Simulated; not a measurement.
# Collinear magnetic orders of EuZnGe

Aim: find out whether EuZnGe carries moments, and which collinear order costs least.

Calculated with an electronic-structure code; PBE with U = 4.8 eV on Eu f; plane-wave spin-polarised DFT, collinear, default PAW files, self-consistent single point.

This is a report of a sequence of runs, with most program output left out.

In doubt: couplings from runs with rigid moments are approximate, which bears on exchange couplings and what follows from them.

### 1. Set-up

Symmetry: Pmmm, No. 47, orthorhombic system. The conventional cell has a = 4.312 Å, b = 4.344 Å, c = 7.506 Å, α = 90.00°, β = 90.00°, γ = 90.00°. Nearest to Eu lie 8 Ge at 3.31 Å and 4 Zn at 3.31 Å. Eu has 4 Ge at 3.30 Å and 8 Zn at 3.31 Å nearest. Nearest to Zn lie 2 Ge at 2.49 Å and 1 Zn at 2.50 Å and 6 Eu at 3.31 Å. Ge has 2 Zn at 2.49 Å and 1 Ge at 2.52 Å and 6 Eu at 3.30 to 3.31 Å nearest. Farther neighbours are not listed.

### 2. Start 1: ferro ++

A self-consistent run from these starting moments shows which magnetic state they lead to.

All moments start parallel, the simplest order.

input.yaml

```yaml
crystal:
  lattice:
    - [4.312046, 0.0, 0.0]
    - [0.0, 4.343709, 0.0]
    - [0.0, 0.0, 7.506307]
  atoms:
    - { symbol: Eu, position: [0.0, 0.0, 0.0], spin: 7.0 }
    - { symbol: Eu, position: [0.5, 0.0, 0.5], spin: 7.0 }
    - { symbol: Zn, position: [0.0, 0.5, 0.333502] }
    - { symbol: Zn, position: [0.0, 0.5, 0.666498] }
    - { symbol: Ge, position: [0.5, 0.5, 0.168163] }
    - { symbol: Ge, position: [0.5, 0.5, 0.831837] }
magnetization:
  spin_polarized: true
kpoints:
  mp_grid: { grid: [10, 10, 6] }
hamiltonian:
  xc: pbe
  hubbard:
    sites: [{ species: Eu, l: f, u_eff: 4.8 }]
    projectors: ortho-atomic
scf:
  occupations: { method: fermi_dirac, width: 0.1 }
  lower_state_search: "off"
checkpoint:
  write: ground.run
  compress: false
  write_wavefunctions: false
  write_every: 100000
```

The run is started by

```bash
$ dft run input.yaml --threads 4 --pin off --max-ram 8192MiB --backend cpu --events-out ev --progress --plain --runs-dir out
```

Run time: 65 s. Hardware: 4 threads of Arm Neoverse V2, shared host; peak memory 2 GiB; 4 min of CPU time.

Site moment by atom:

```
atom  site moment (μB)
 Eu1              6.92
 Eu2              6.95
 Zn3              0.00
 Zn4              0.00
 Ge5             -0.02
 Ge6             -0.02
```

The run ends ferromagnetic, with moments up to 6.95 μB.

### 3. Start 2: antiferro +−

Now an order with opposed moments, at the same cutoff and smearing.

input.yaml, as its differences from that of step 2:

```diff
@@ -7,3 +7,3 @@
     - { symbol: Eu, position: [0.0, 0.0, 0.0], spin: 7.0 }
-    - { symbol: Eu, position: [0.5, 0.0, 0.5], spin: 7.0 }
+    - { symbol: Eu, position: [0.5, 0.0, 0.5], spin: -7.0 }
     - { symbol: Zn, position: [0.0, 0.5, 0.333502] }
```

Elapsed: 69 s, on 4 threads; peak memory 2.1 GiB; 4.6 min of CPU time.

Site moment by atom:

```
atom  site moment (μB)
 Eu1              6.91
 Eu2             -6.93
 Zn3              0.00
 Zn4              0.00
 Ge5              0.00
 Ge6              0.00
```

The run ends antiferromagnetic, with moments up to 6.93 μB, 2.63 meV an atom above the first run in free energy.

### 4. Start 3: antiferro q=(0,1/2,1/2) +−+−

Wavevectors q are in fractions of the reciprocal vectors of the first cell as typed.

This order needs a doubled cell of 12 atoms.

input.yaml, the sections that differ from step 3:

```yaml
crystal:
  lattice:
    - [4.312046, 0.0, 0.0]
    - [0.0, 8.687418, 0.0]
    - [0.0, 4.343709, 7.506307]
  atoms:
    - { symbol: Eu, position: [0.0, 0.0, 0.0], spin: 7.0 }
    - { symbol: Eu, position: [0.0, 0.5, 0.0], spin: -7.0 }
    - { symbol: Eu, position: [0.5, 0.75, 0.5], spin: 7.0 }
    - { symbol: Eu, position: [0.5, 0.25, 0.5], spin: -7.0 }
    - { symbol: Zn, position: [0.0, 0.083249, 0.333502] }
    - { symbol: Zn, position: [0.0, 0.583249, 0.333502] }
    - { symbol: Zn, position: [0.0, 0.916751, 0.666498] }
    - { symbol: Zn, position: [0.0, 0.416751, 0.666498] }
    - { symbol: Ge, position: [0.5, 0.1659185, 0.168163] }
    - { symbol: Ge, position: [0.5, 0.6659185, 0.168163] }
    - { symbol: Ge, position: [0.5, 0.8340815, 0.831837] }
    - { symbol: Ge, position: [0.5, 0.3340815, 0.831837] }
kpoints:
  mp_grid: { grid: [9, 5, 5] }
# magnetization, hamiltonian, scf, checkpoint: as in step 3
```

Run time: 83 s. Hardware: 4 threads; peak memory 2.6 GiB; 5.5 min of CPU time.

Site moment by atom:

```
atom  site moment (μB)
 Eu1              6.92
 Eu2             -6.92
 Eu3              6.93
 Eu4             -6.93
 Zn5              0.00
 Zn6              0.00
 Zn7              0.00
 Zn8              0.00
 Ge9              0.00
Ge10              0.00
Ge11              0.00
Ge12              0.00
```

The run ends antiferromagnetic, with moments up to 6.93 μB, 2.23 meV an atom above the first run in free energy.

### 5. Start 4: antiferro q=(0,1/2,0) +−+−

This order needs a doubled cell of 12 atoms.

This run holds the same structure in another cell (c 8.673 → 7.506 Å, α 59.9 → 90.0°).

input.yaml, the sections that differ from step 4:

```yaml
crystal:
  lattice:
    - [4.312046, 0.0, 0.0]
    - [0.0, 8.687418, 0.0]
    - [0.0, 0.0, 7.506307]
  atoms:
    - { symbol: Eu, position: [0.0, 0.0, 0.0], spin: 7.0 }
    - { symbol: Eu, position: [0.0, 0.5, 0.0], spin: -7.0 }
    - { symbol: Eu, position: [0.5, 0.0, 0.5], spin: 7.0 }
    - { symbol: Eu, position: [0.5, 0.5, 0.5], spin: -7.0 }
    - { symbol: Zn, position: [0.0, 0.25, 0.333502] }
    - { symbol: Zn, position: [0.0, 0.75, 0.333502] }
    - { symbol: Zn, position: [0.0, 0.25, 0.666498] }
    - { symbol: Zn, position: [0.0, 0.75, 0.666498] }
    - { symbol: Ge, position: [0.5, 0.25, 0.168163] }
    - { symbol: Ge, position: [0.5, 0.75, 0.168163] }
    - { symbol: Ge, position: [0.5, 0.25, 0.831837] }
    - { symbol: Ge, position: [0.5, 0.75, 0.831837] }
kpoints:
  mp_grid: { grid: [10, 5, 6] }
# magnetization, hamiltonian, scf, checkpoint: as in step 4
```

Wall time 67 s (4 threads); peak memory 3.8 GiB; 4.4 min of CPU time.

The run ends antiferromagnetic, with moments up to 6.93 μB, 2.85 meV an atom above the first run in free energy.

### 6. Energies of the orders

Lowest of the starts tried; no proof of the ground state. Ranking, by row:

```
                 typed order        final state  order kept  energy over the lowest (meV an atom)  energy (meV a magnetic atom)  largest moment (μB)  net moment (μB a cell)  atoms
                    ferro ++      ferromagnetic         yes                                     0                             0                6.948                   14.34      6
antiferro q=(0,1/2,1/2) +-+-  antiferromagnetic         yes                                 2.227                          6.68                 6.93                       0     12
                antiferro +-  antiferromagnetic         yes                                 2.631                         7.895                 6.93                  -0.086      6
  antiferro q=(0,1/2,0) +-+-  antiferromagnetic         yes                                 2.845                         8.536                6.925                       0     12
```

### 7. Do the couplings give these energies?

Couplings from a run on the lowest state (rigid moments), the nearest shells, then any above a tenth of the largest J:

```
 pair  distance (Å)  mean J (meV)  range within the shell (meV)
Eu–Eu          4.31         0.662                           1.1
Eu–Eu          4.33         0.477                             0
Eu–Eu          4.34         0.674                          0.47
Eu–Eu          6.12       -4.9e-4                          0.89
Eu–Eu          6.13         0.112                             0
Eu–Eu          7.48       -0.0799                             0
Eu–Eu          7.51       -0.0468                         0.014
Eu–Eu          8.62        4.3e-4                          0.11
Eu–Eu          8.66       -0.0759                          0.18
```

With E = −Σ J e·e over ordered pairs, summed pair by pair out to 11.43 Å, the orders cost (meV a magnetic atom):

```
                 typed order  self-consistent  from the couplings
                    ferro ++              0.0                 0.0
antiferro q=(0,1/2,1/2) +-+-              6.7                 5.3
                antiferro +-              7.9                 6.3
  antiferro q=(0,1/2,0) +-+-              8.5                 6.1
```

### 8. Summary of results

- lowest state found: ferromagnetic (typed ferro ++)
- largest site moment in that state: 6.95 μB
- net moment a cell in that state: 14.3 μB
- next state: antiferromagnetic, 6.68 meV a magnetic atom higher

In words: Of the runs that finished, the ferromagnetic state from the start «ferro ++» lies lowest, with moments up to 6.95 μB, 6.7 meV a magnetic atom below the next, an antiferromagnetic state. The moments on Eu change by no more than 1 % between the orders, so they keep their size. The couplings rank the orders otherwise than the self-consistent runs; why was not tested.

To bear in mind: The k meshes of the cells are not all equivalent, which blurs small differences. Only free energies at a smearing of 0.1 eV are compared; with states at the Fermi level the differences shift at zero width. Only 4 distinct end states were reached, which is no proof of the ground state: further patterns and wavevectors are not in the ranking. The cell is a computed entry of a database, at its computed volume; whether it is the phase that this substance takes at low temperature was not checked, so the results belong to this structure alone. The program's own search for lower states was off in the run that this rests on. The 4f shell is half filled, so it carries no orbital moment to first order.

[Logs and program files are shortened in this print: banners, set-up blocks, solver, clock and traceback lines can be left out without a mark of their own.]

[Logs are printed without paths, hosts, clocks, repeated set-up lines and the standing remarks that a program may print on its own settings, such as how far it seeks lower states.]

[Hosts, paths, dates, database ids (printed as entryN), source tags and the programs' standing remarks are cut or masked in the printed files.]

[Where a cell is said to come from a database of computed structures, the database is the Materials Project.]
